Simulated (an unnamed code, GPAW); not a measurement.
## MnH2O2 (model structure): what the settings do to the optical spectrum

How far do the settings move the optical read-outs of MnH2O2 (model structure)? The cell was made here by substitution or stacking, whether or not such a phase is known. The cell is first relaxed with the unnamed code.

Main program and level: GPAW 26.7.0; DFT, LDA, plane-wave PAW (GPAW data sets), scalar-relativistic, RPA, optical limit.

## (1) Set-up

The cell holds 5 atoms: 1 Mn, 2 O and 2 H. Cell: a = 3.131 Å, b = 3.131 Å, c = 31.711 Å, α = 90.0°, β = 90.0°, γ = 60.0°. All Mg replaced by Mn in a single layer of MgH2O2. Vacuum lies along c. The height across the vacuum is the one that the program set for its solve, not the one typed.

## (2) Relaxation

Spectra hang on bond lengths, so the cell is first brought to its minimum.

This step: DFT, LDA, plane-wave PAW, default files, scalar-relativistic, relaxation (unnamed code).

File input.yaml:

```yaml
crystal:
  lattice:
    - [3.1310853705, -3.0e-10, 0.0]
    - [1.56554269, 2.7115994695, 0.0]
    - [0.0, 0.0, 19.9770838]
  atoms:
    - { symbol: Mn, position: [0.3333333333, 0.3333333333, 0.5], spin: 4.0 }
    - { symbol: O, position: [3.33333e-05, 3.33333e-05, 0.5520372] }
    - { symbol: O, position: [0.6666333333, 0.6666333333, 0.4479628] }
    - { symbol: H, position: [0.9717333333, 0.9717333333, 0.5990063] }
    - { symbol: H, position: [0.6949333333, 0.6949333333, 0.4009937] }
  periodic: [true, true, false]
magnetization:
  spin_polarized: true
kpoints:
  mp_grid: { grid: [8, 8, 1] }
scf:
  occupations: { method: fermi_dirac, width: 0.05 }
hamiltonian:
  xc: lda
output:
  forces: true
  stress: true
relax:
  f_tol: 0.02
  max_steps: 50
  cell: {}
```

Started as:

```sh
> dft run input.yaml --threads 1 --pin off --max-ram 4096MiB --backend cpu --events-out ev --progress --plain --runs-dir out
```

Numbers of over 12 decimals in the logs are rounded to 6 here.

What it wrote:

```text
[...]
- [3.225418, 0.000399565, 0]
    - [1.613055, 2.793095, 0]
    - [0, 0, 31.711429]
  atoms:
    - { symbol: Mn, position: [0.333333, 0.3333333333, 0.314982] }
    - { symbol: O, position: [3.092986242023405e-5, 3.092986242023339e-5, 0.347758] }
    - { symbol: O, position: [0.666636, 0.666636, 0.282207] }
    - { symbol: H, position: [1.000046, 1.000046, 0.378422] }
    - { symbol: H, position: [0.666620, 0.666620, 0.251543] }
[key lines of the parts left out:]
SCF converged after 8 iterations
Magnetization: 4.9877 μB (16.9939 up, 12.0061 down)
Free energy (F): -4982.621863 eV
Fermi energy:    -1.914324 eV
P = ½ c Tr σ = 0.0150 N/m
```

It took 2 min on 1 thread of Arm Neoverse V1, shared host; peak memory 0.6 GiB.

With the open boundary the program solves in a cell lengthened to 31.7 Å along the normal; volumes below are of that cell.

The steps of the relaxation:

| step | energy less that of the first step (eV) | largest force component (eV/Å) | volume (Å³) |
| --- | --- | --- | --- |
| 1 | 0.0000 | 1.2022 | 269.24 |
| 2 | -0.0642 | 0.2587 | 275.37 |
| 3 | -0.0780 | 0.1598 | 282.34 |
| 4 | -0.0818 | 0.0677 | 283.09 |
| 5 | -0.0816 | 0.0378 | 283.43 |
| 6 | -0.0817 | 0.0071 | 283.36 |
| 7* | -0.1002 | 0.0103 | 283.36 |
| 8 | -0.0994 | 0.0237 | 284.97 |
| 9 | -0.0988 | 0.0004 | 285.66 |
| 10* | -0.1011 | 0.0007 | 285.66 |

Relaxation steps marked * repeat the geometry before them on a plane-wave basis chosen anew for their cell, so energy and pressure can jump there.

The run keeps the 4 symmetry operations that it works with, so distortions that break them were not tested.

| cell as run | before | after | change |
| --- | --- | --- | --- |
| a (Å) | 3.131 | 3.225 | +3.0 % |
| b (Å) | 3.131 | 3.225 | +3.0 % |
| γ (°) | 60.00 | 59.99 | -0.0 % |

The atoms that moved most (Å, along periodic axes as changes of fractional coordinates times the final cell, across vacuum about the mean position):

| atom | dx | dy | dz | length |
| --- | --- | --- | --- | --- |
| H5 | -0.137 | -0.079 | -0.034 | 0.162 |
| H4 | 0.137 | 0.079 | 0.034 | 0.162 |

Final coordinates:

```cif
data_structure
_symmetry_space_group_name_H-M 'P 1'
_symmetry_Int_Tables_number 1
_cell_length_a 3.2254
_cell_length_b 3.2254
_cell_length_c 31.7114
_cell_angle_alpha 90.000
_cell_angle_beta 90.000
_cell_angle_gamma 59.986
_cell_volume 285.66
loop_
_atom_site_label
_atom_site_type_symbol
_atom_site_fract_x
_atom_site_fract_y
_atom_site_fract_z
_atom_site_occupancy
Mn1 Mn 0.33333 0.33333 0.31498 1
O2 O 0.00003 0.00003 0.34776 1
O3 O 0.66664 0.66664 0.28221 1
H4 H 0.00005 0.00005 0.37842 1
H5 H 0.66662 0.66662 0.25154 1
```

The relaxation ends with a largest force component of 6.6e-4 eV/Å.

## (3) Ground state

First the ground state: is it a metal or has it a gap?

This step: DFT, LDA, plane-wave PAW (GPAW data sets), scalar-relativistic, ground state (GPAW 26.7.0).

The cell differs from the one that the last finished run ended in (c 31.711 → 19.977 Å).

File gs.py:

```python
from ase import Atoms
from ase.dft.bandgap import bandgap
from gpaw import GPAW, PW, FermiDirac

atoms = Atoms(['Mn', 'O', 'O', 'H', 'H'],
              cell=[[3.225187808508, -0.000000002942, 0.000000000000],
                    [1.612593906802, 2.793094572673, 0.000000000000],
                    [0.000000000000, 0.000000000000, 19.977083800000]],
              scaled_positions=[[0.333333333333, 0.333333333333, 0.500000000000],
                                [0.000000000000, 0.000000000000, 0.552026894400],
                                [0.666666666667, 0.666666666667, 0.447973105600],
                                [0.000000000000, 0.000000000000, 0.600702705100],
                                [0.666666666667, 0.666666666667, 0.399297294900]],
              pbc=[True, True, False])
atoms.set_initial_magnetic_moments([4.0, 0.0, 0.0, 0.0, 0.0])
atoms.calc = GPAW(mode=PW(450), xc='LDA', kpts={'size': (8, 8, 1), 'gamma': True},
                  occupations=FermiDirac(0.05), maxiter=150, txt='gs.txt')
print('energy (eV)', atoms.get_potential_energy())
print('Fermi level (eV)', atoms.calc.get_fermi_level())
print('valence electrons', atoms.calc.get_number_of_electrons())
print('gap (eV)', bandgap(atoms.calc, output=None)[0])
print('direct gap (eV)', bandgap(atoms.calc, direct=True, output=None)[0])
print('moments', atoms.get_magnetic_moments().round(3).tolist())
atoms.calc.write('gs.gpw')
```

Started as:

```sh
> OMP_NUM_THREADS=1 python gs.py
```

What it wrote:

```text
__  _  _
 | _ |_)|_||  |
 |__||  | ||/\| - 26.7.0

Versions:
  Python: 3.12.14
  ASE:    3.29.0
  Numpy:  2.5.5
  Scipy:  1.18.1
  Libxc:  7.0.0

Input parameters:
  mode=PW(ecut=450.000000),
  kpts=MonkhorstPack(size=(8, 8, 1), gamma=True),
  maxiter=150,
  occupations=Occupations(name='fermi-dirac', width=0.05, fixmagmom=False),
  xc=XC(name='LDA')

Diagonalizing LCAO Hamiltonian
Converting LCAO to pw mode

       H
[...]
|          9 |        -6.513 |     1.000 |        -5.507 |     1.000 |
[...]
|         21 |         2.468 |     0.000 |         2.967 |     0.000 |
|         22 |         3.755 |     0.000 |         4.027 |     0.000 |

No gap
No difference between direct/indirect transitions
vacuum-level: 1.715  # V

--- standard output ---
energy (eV) -32.341725
Fermi level (eV) -0.257545
valence electrons 29.0
gap (eV) 0.0
direct gap (eV) 0.0
moments [4.306, 0.082, 0.082, 0.007, 0.007]
[key lines of the parts left out:]
Converged in 13 steps
Free energy:     -32.345141
dipole moment: (-17.425730, -10.060750, 0.000014)  # |e|*Ang
```

Numbers from this step:

```
energy       : -32.34 eV
Fermi energy : -0.2575 eV
electrons    : 29
site moments : 4.306, 0.082, 0.082, 0.007, 0.007 μB
```

There are states at the Fermi level within the smearing, so the occupations stay smeared and the carriers get a Drude term.

## (4) Bands for the response

The response needs many more empty bands than the density does.

This step: DFT, LDA, plane-wave PAW (GPAW data sets), scalar-relativistic, bands at fixed density (GPAW 26.7.0).

File nscf.py:

```python
from ase.dft.bandgap import bandgap
from gpaw import GPAW, FermiDirac

calc = GPAW('gs.gpw').fixed_density(kpts={'size': (18, 18, 1), 'gamma': True}, nbands=62, convergence={'bands': 56},
                                    occupations=FermiDirac(0.05), txt='nscf.txt')
print('gap (eV)', bandgap(calc, output=None)[0])
print('direct gap (eV)', bandgap(calc, direct=True, output=None)[0])
print('top band over the Fermi level (eV)', min(calc.get_eigenvalues(kpt=k)[55] for k in range(len(calc.get_ibz_k_points()))) - calc.get_fermi_level())
calc.write('full.gpw', mode='all')
```

Started as:

```sh
> OMP_NUM_THREADS=1 python nscf.py
```

What it wrote:

```text
Diagonalizing LCAO Hamiltonian
Converting LCAO to pw mode
convergence criteria:
- Maximum integral of absolute [eigenst]ate change: 4e-08 eV^2 / valence electron
maximum number of iterations: 150

SCF iterations
|iter     |      energy | eigst |  dens |  magmom |
|iter:   1||             | +3.47 |       |  +4.9819|
|iter:   2||             | +2.18 |       |  +4.9819|
|iter:   3||             | +1.17 |       |  +4.9819|
[...]
|iter:  12||             | -6.45 |       |  +4.9819|
|iter:  13||             | -7.05 |       |  +4.9819|
|iter:  14||             | -7.65c|       |  +4.9819|
SCF steps: 14
  __  _  _
 | _ |_)|_||  |
 |__||  | ||/\| - 26.7.0

Versions:
  Python: 3.12.14
  ASE:    3.29.0
  Numpy:  2.5.5
  Scipy:  1.18.1
  Libxc:  7.0.0

Input parameters:
  mode=PW(ecut=450.000000),
  convergence={'bands': 56},
  gpts=array([16, 16, 98]),
  kpts=MonkhorstPack(size=(18, 18, 1), gamma=True),
  maxiter=150,
  nbands=62,
  occupations=Occupations(name='fermi-dirac', width=0.05, fixmagmom=False),
  parallel={},
  xc=XC(name='LDA')

--- standard output ---
gap (eV) 0.0
direct gap (eV) 0.0
top band over the Fermi level (eV) 18.981304
```

## (5) Dielectric function, RPA

Transitions between filled and empty bands, summed over the zone, give the optical response, so mesh, band count and broadening shape it.

The induced potential is part of this response.

This step: DFT, LDA, plane-wave PAW (GPAW data sets), scalar-relativistic, RPA, optical limit (GPAW 26.7.0).

File df.py:

```python
from gpaw.response.df import DielectricFunction

df = DielectricFunction('full.gpw', frequencies={'type': 'nonlinear', 'domega0': 0.03, 'omega2': 8},
                        ecut=50,
                        eta=0.15,
                        nbands=56,
                        truncation='2D',
                        rate=0.05,
                        txt='df.txt')
for direction in ['x', 'y', 'z']:
    df.get_polarizability(xc='RPA', direction=direction, filename=f'df_{direction}.csv')
```

Started as:

```sh
> OMP_NUM_THREADS=1 python df.py
```

What it wrote:

```text
Using integrator: PointIntegrator
NonLinearFrequencyDescriptor(from 0.000 to 102.839 eV, 543 points)
Nonperiodic BCs:  [False False  True]
Using integrator: PointIntegrator
NonLinearFrequencyDescriptor(from 0.000 to 102.839 eV, 543 points)
Nonperiodic BCs:  [False False  True]
Using integrator: PointIntegrator

Calculating chi0 body with:
    Ground state adapter containing:
    Number of spins: 2
    Number of kpoints: 324
    Number of irreducible kpoints: 37
    Number of completely occupied states: 12
    Number of partially occupied states: 19

[...]
Integral kind: spectral function wings

Calculating drude chi0 with:
    Number of frequency points:543
    Plasma frequency decay rate: 0.05 eV

    Ground state adapter containing:
    Number of spins: 2
    Number of kpoints: 324
    Number of irreducible kpoints: 37
    Number of completely occupied states: 12
    Number of partially occupied states: 19

Symmetries of q_c:
    Direct symmetries (Uq -> q): 6
    Indirect symmetries (TUq -> q): 6
In total 12 allowed symmetries.

37 groups of equivalent kpoints. 88.580247% reduction.

Integral kind: intraband
Plasma frequency:
[[0.74-0.j 0.  +0.j 0.  +0.j]
 [0.  +0.j 0.74-0.j 0.  +0.j]
 [0.  +0.j 0.  +0.j 0.01+0.j]]
```

Numbers from this step:

| Quantity | Value |
| --- | --- |
| strongest absorbance peak | 14.12 eV |
| peak absorbance | 7.057 % |

Table of absorbance of the free sheet, E ∥ x or y by photon energy; read off at these points:

| photon energy (eV) | absorbance of the free sheet, E ∥ x or y (%) |
| --- | --- |
| 0.50 | 1.17 |
| 1.00 | 0.720 |
| 1.50 | 0.604 |
| 2.00 | 0.611 |
| 2.50 | 0.723 |
| 3.00 | 0.668 |
| 3.50 | 0.692 |
| 4.00 | 1.09 |
| 4.50 | 1.44 |
| 5.00 | 1.97 |
| 5.50 | 3.10 |
| 6.00 | 2.74 |
| 6.50 | 3.05 |
| 7.00 | 4.12 |
| 7.50 | 5.09 |
| 7.73 | 5.52 |
| 8.00 | 4.83 |
| 8.50 | 4.62 |
| 9.00 | 3.41 |
| 9.50 | 3.11 |
| 10.00 | 3.45 |
| 10.50 | 4.01 |
| 11.00 | 4.09 |
| 11.50 | 4.46 |
| 12.00 | 4.57 |
| 12.50 | 5.28 |
| 13.00 | 5.63 |
| 13.50 | 5.62 |
| 14.00 | 6.51 |
| 14.13 | 7.06 |
| 14.50 | 5.35 |
| 15.00 | 4.89 |
| 15.50 | 5.28 |
| 15.93 | 5.74 |
| 16.00 | 5.65 |
| 16.50 | 5.11 |
| 17.00 | 4.24 |
| 17.50 | 4.36 |
| 18.00 | 3.99 |
| 18.50 | 3.76 |

The most distinct maxima of the absorbance of the free sheet, E ∥ x or y lie at 7.73, 14.13 and 15.93 eV, the highest at 14.1 eV.

## (6) Coarser mesh, 8×8×1

The spectrum is a sum over the zone, so the mesh is the first thing to converge.

This step: DFT, LDA, plane-wave PAW (GPAW data sets), scalar-relativistic, bands at fixed density (GPAW 26.7.0).

Changes to nscf.py since step 4:

```diff
@@ -3,3 +3,3 @@
 
-calc = GPAW('gs.gpw').fixed_density(kpts={'size': (18, 18, 1), 'gamma': True}, nbands=62, convergence={'bands': 56},
+calc = GPAW('gs.gpw').fixed_density(kpts={'size': (8, 8, 1), 'gamma': True}, nbands=62, convergence={'bands': 56},
                                     occupations=FermiDirac(0.05), txt='nscf.txt')
```

Started as:

```sh
> OMP_NUM_THREADS=1 python nscf.py
```

What it wrote:

```text
Diagonalizing LCAO Hamiltonian
Converting LCAO to pw mode
convergence criteria:
- Maximum integral of absolute [eigenst]ate change: 4e-08 eV^2 / valence electron
maximum number of iterations: 150

SCF iterations
|iter     |      energy | eigst |  dens |  magmom |
|iter:   1||             | +3.47 |       |  +4.9819|
|iter:   2||             | +2.16 |       |  +4.9819|
|iter:   3||             | +1.14 |       |  +4.9819|
[...]
|iter:  12||             | -6.25 |       |  +4.9819|
|iter:  13||             | -6.88 |       |  +4.9819|
|iter:  14||             | -7.51c|       |  +4.9819|
SCF steps: 14
  __  _  _
 | _ |_)|_||  |
 |__||  | ||/\| - 26.7.0

Versions:
  Python: 3.12.14
  ASE:    3.29.0
  Numpy:  2.5.5
  Scipy:  1.18.1
  Libxc:  7.0.0

Input parameters:
  mode=PW(ecut=450.000000),
  convergence={'bands': 56},
  gpts=array([16, 16, 98]),
  kpts=MonkhorstPack(size=(8, 8, 1), gamma=True),
  maxiter=150,
  nbands=62,
  occupations=Occupations(name='fermi-dirac', width=0.05, fixmagmom=False),
  parallel={},
  xc=XC(name='LDA')

--- standard output ---
gap (eV) 0.0
direct gap (eV) 0.0
top band over the Fermi level (eV) 18.981304
```

## (7) Dielectric function on the coarser mesh, 8×8×1

A change of the response mesh tests the sum over the zone.

This step: DFT, LDA, plane-wave PAW (GPAW data sets), scalar-relativistic, RPA, optical limit (GPAW 26.7.0).

Changes to df.py since step 5:

```diff
@@ -9,3 +9,3 @@
                         txt='df.txt')
-for direction in ['x', 'y', 'z']:
+for direction in ['x']:
     df.get_polarizability(xc='RPA', direction=direction, filename=f'df_{direction}.csv')
```

Started as:

```sh
> OMP_NUM_THREADS=1 python df.py
```

What it wrote:

```text
Using integrator: PointIntegrator
NonLinearFrequencyDescriptor(from 0.000 to 102.839 eV, 543 points)
Nonperiodic BCs:  [False False  True]
Using integrator: PointIntegrator
NonLinearFrequencyDescriptor(from 0.000 to 102.839 eV, 543 points)
Nonperiodic BCs:  [False False  True]
Using integrator: PointIntegrator

Calculating chi0 body with:
    Ground state adapter containing:
    Number of spins: 2
    Number of kpoints: 64
    Number of irreducible kpoints: 10
    Number of completely occupied states: 12
    Number of partially occupied states: 19

[...]
Integral kind: spectral function wings

Calculating drude chi0 with:
    Number of frequency points:543
    Plasma frequency decay rate: 0.05 eV

    Ground state adapter containing:
    Number of spins: 2
    Number of kpoints: 64
    Number of irreducible kpoints: 10
    Number of completely occupied states: 12
    Number of partially occupied states: 19

Symmetries of q_c:
    Direct symmetries (Uq -> q): 6
    Indirect symmetries (TUq -> q): 6
In total 12 allowed symmetries.

10 groups of equivalent kpoints. 84.375% reduction.

Integral kind: intraband
Plasma frequency:
[[0.76-0.j 0.  +0.j 0.  +0.j]
 [0.  +0.j 0.76-0.j 0.  +0.j]
 [0.  +0.j 0.  +0.j 0.01+0.j]]
```

The sum runs over mesh points 0.28 Å⁻¹ apart with no interpolation, so peaks are partly noise of the mesh, and the Drude plasma energy, a sum over the Fermi surface, isn't converged.

The absorbance of the free sheet has structure finer than the step of the table below, so its rows give means over 1 eV, whole bins alone (the curve runs from 0.305 to 19.0 eV). Peaks (eV: height): base run 7.7: 5.53, 14.1: 7.06, 15.9: 5.74; dielectric function on the coarser mesh, 8×8×1 5.6: 3.33, 7.7: 5.81, 11.6: 5.59, 12.4: 5.82, 14.1: 6.82, 16.2: 5.92, 17.7: 4.77.

The runs together. Absorbance of the free sheet against photon energy; means over each step:

| photon energy (eV) | base run (%) | dielectric function on the coarser mesh, 8×8×1 (%) |
| --- | --- | --- |
| 1 | 0.712 | 0.803 |
| 2 | 0.566 | 0.556 |
| 3 | 0.728 | 0.703 |
| 4 | 1.11 | 1.21 |
| 5 | 2.18 | 2.14 |
| 6 | 2.85 | 2.90 |
| 7 | 4.10 | 4.09 |
| 8 | 5.00 | 5.04 |
| 9 | 3.59 | 3.58 |
| 10 | 3.42 | 3.44 |
| 11 | 4.26 | 4.05 |
| 12 | 4.77 | 5.09 |
| 13 | 5.56 | 5.40 |
| 14 | 6.03 | 5.95 |
| 15 | 5.01 | 5.13 |
| 16 | 5.45 | 5.47 |
| 17 | 4.49 | 4.24 |
| 18 | 3.97 | 4.26 |

## (8) Summary of results

* strongest absorbance peak: 14.1 eV
* peak absorbance: 7.06 %

In the base run the highest peak of the absorbance, the carriers’ rise at the lowest energies apart, is 7.1 % of normally incident light, at 14.12 eV (E ∥ x, up to 19 eV). The carriers' damping of 0.05 eV is typed, not computed; it shapes the response at the lowest energies. The magnetic state comes from one start and need not be the lowest. The sum runs over mesh points, so small or evenly spaced maxima can still be ripples of the mesh. The curves end at 19 eV, about where the summed bands run out. GPAW gives the polarisability directly, with the Coulomb interaction cut off across the sheet. In this version of GPAW the matrix elements of the optical limit are incomplete, which can lower ε − 1 by up to a tenth where first-row anions or d states rule, and shift it by more in d metals. GPAW's carrier term has the form −ωp²/(ω + i·rate)², which damps like twice the rate and fails at low energy, so the curves leave the lowest energies out.

[Machine, clock and banner lines and Python warnings are left out of the logs.]

[Logs are printed without paths, hosts, clocks, repeated set-up lines and the standing remarks that a program may print on its own settings, such as how far it seeks lower states.]

[Hosts, paths, dates, database ids (printed as entryN), source tags and the programs' standing remarks are cut or masked in the printed files.]
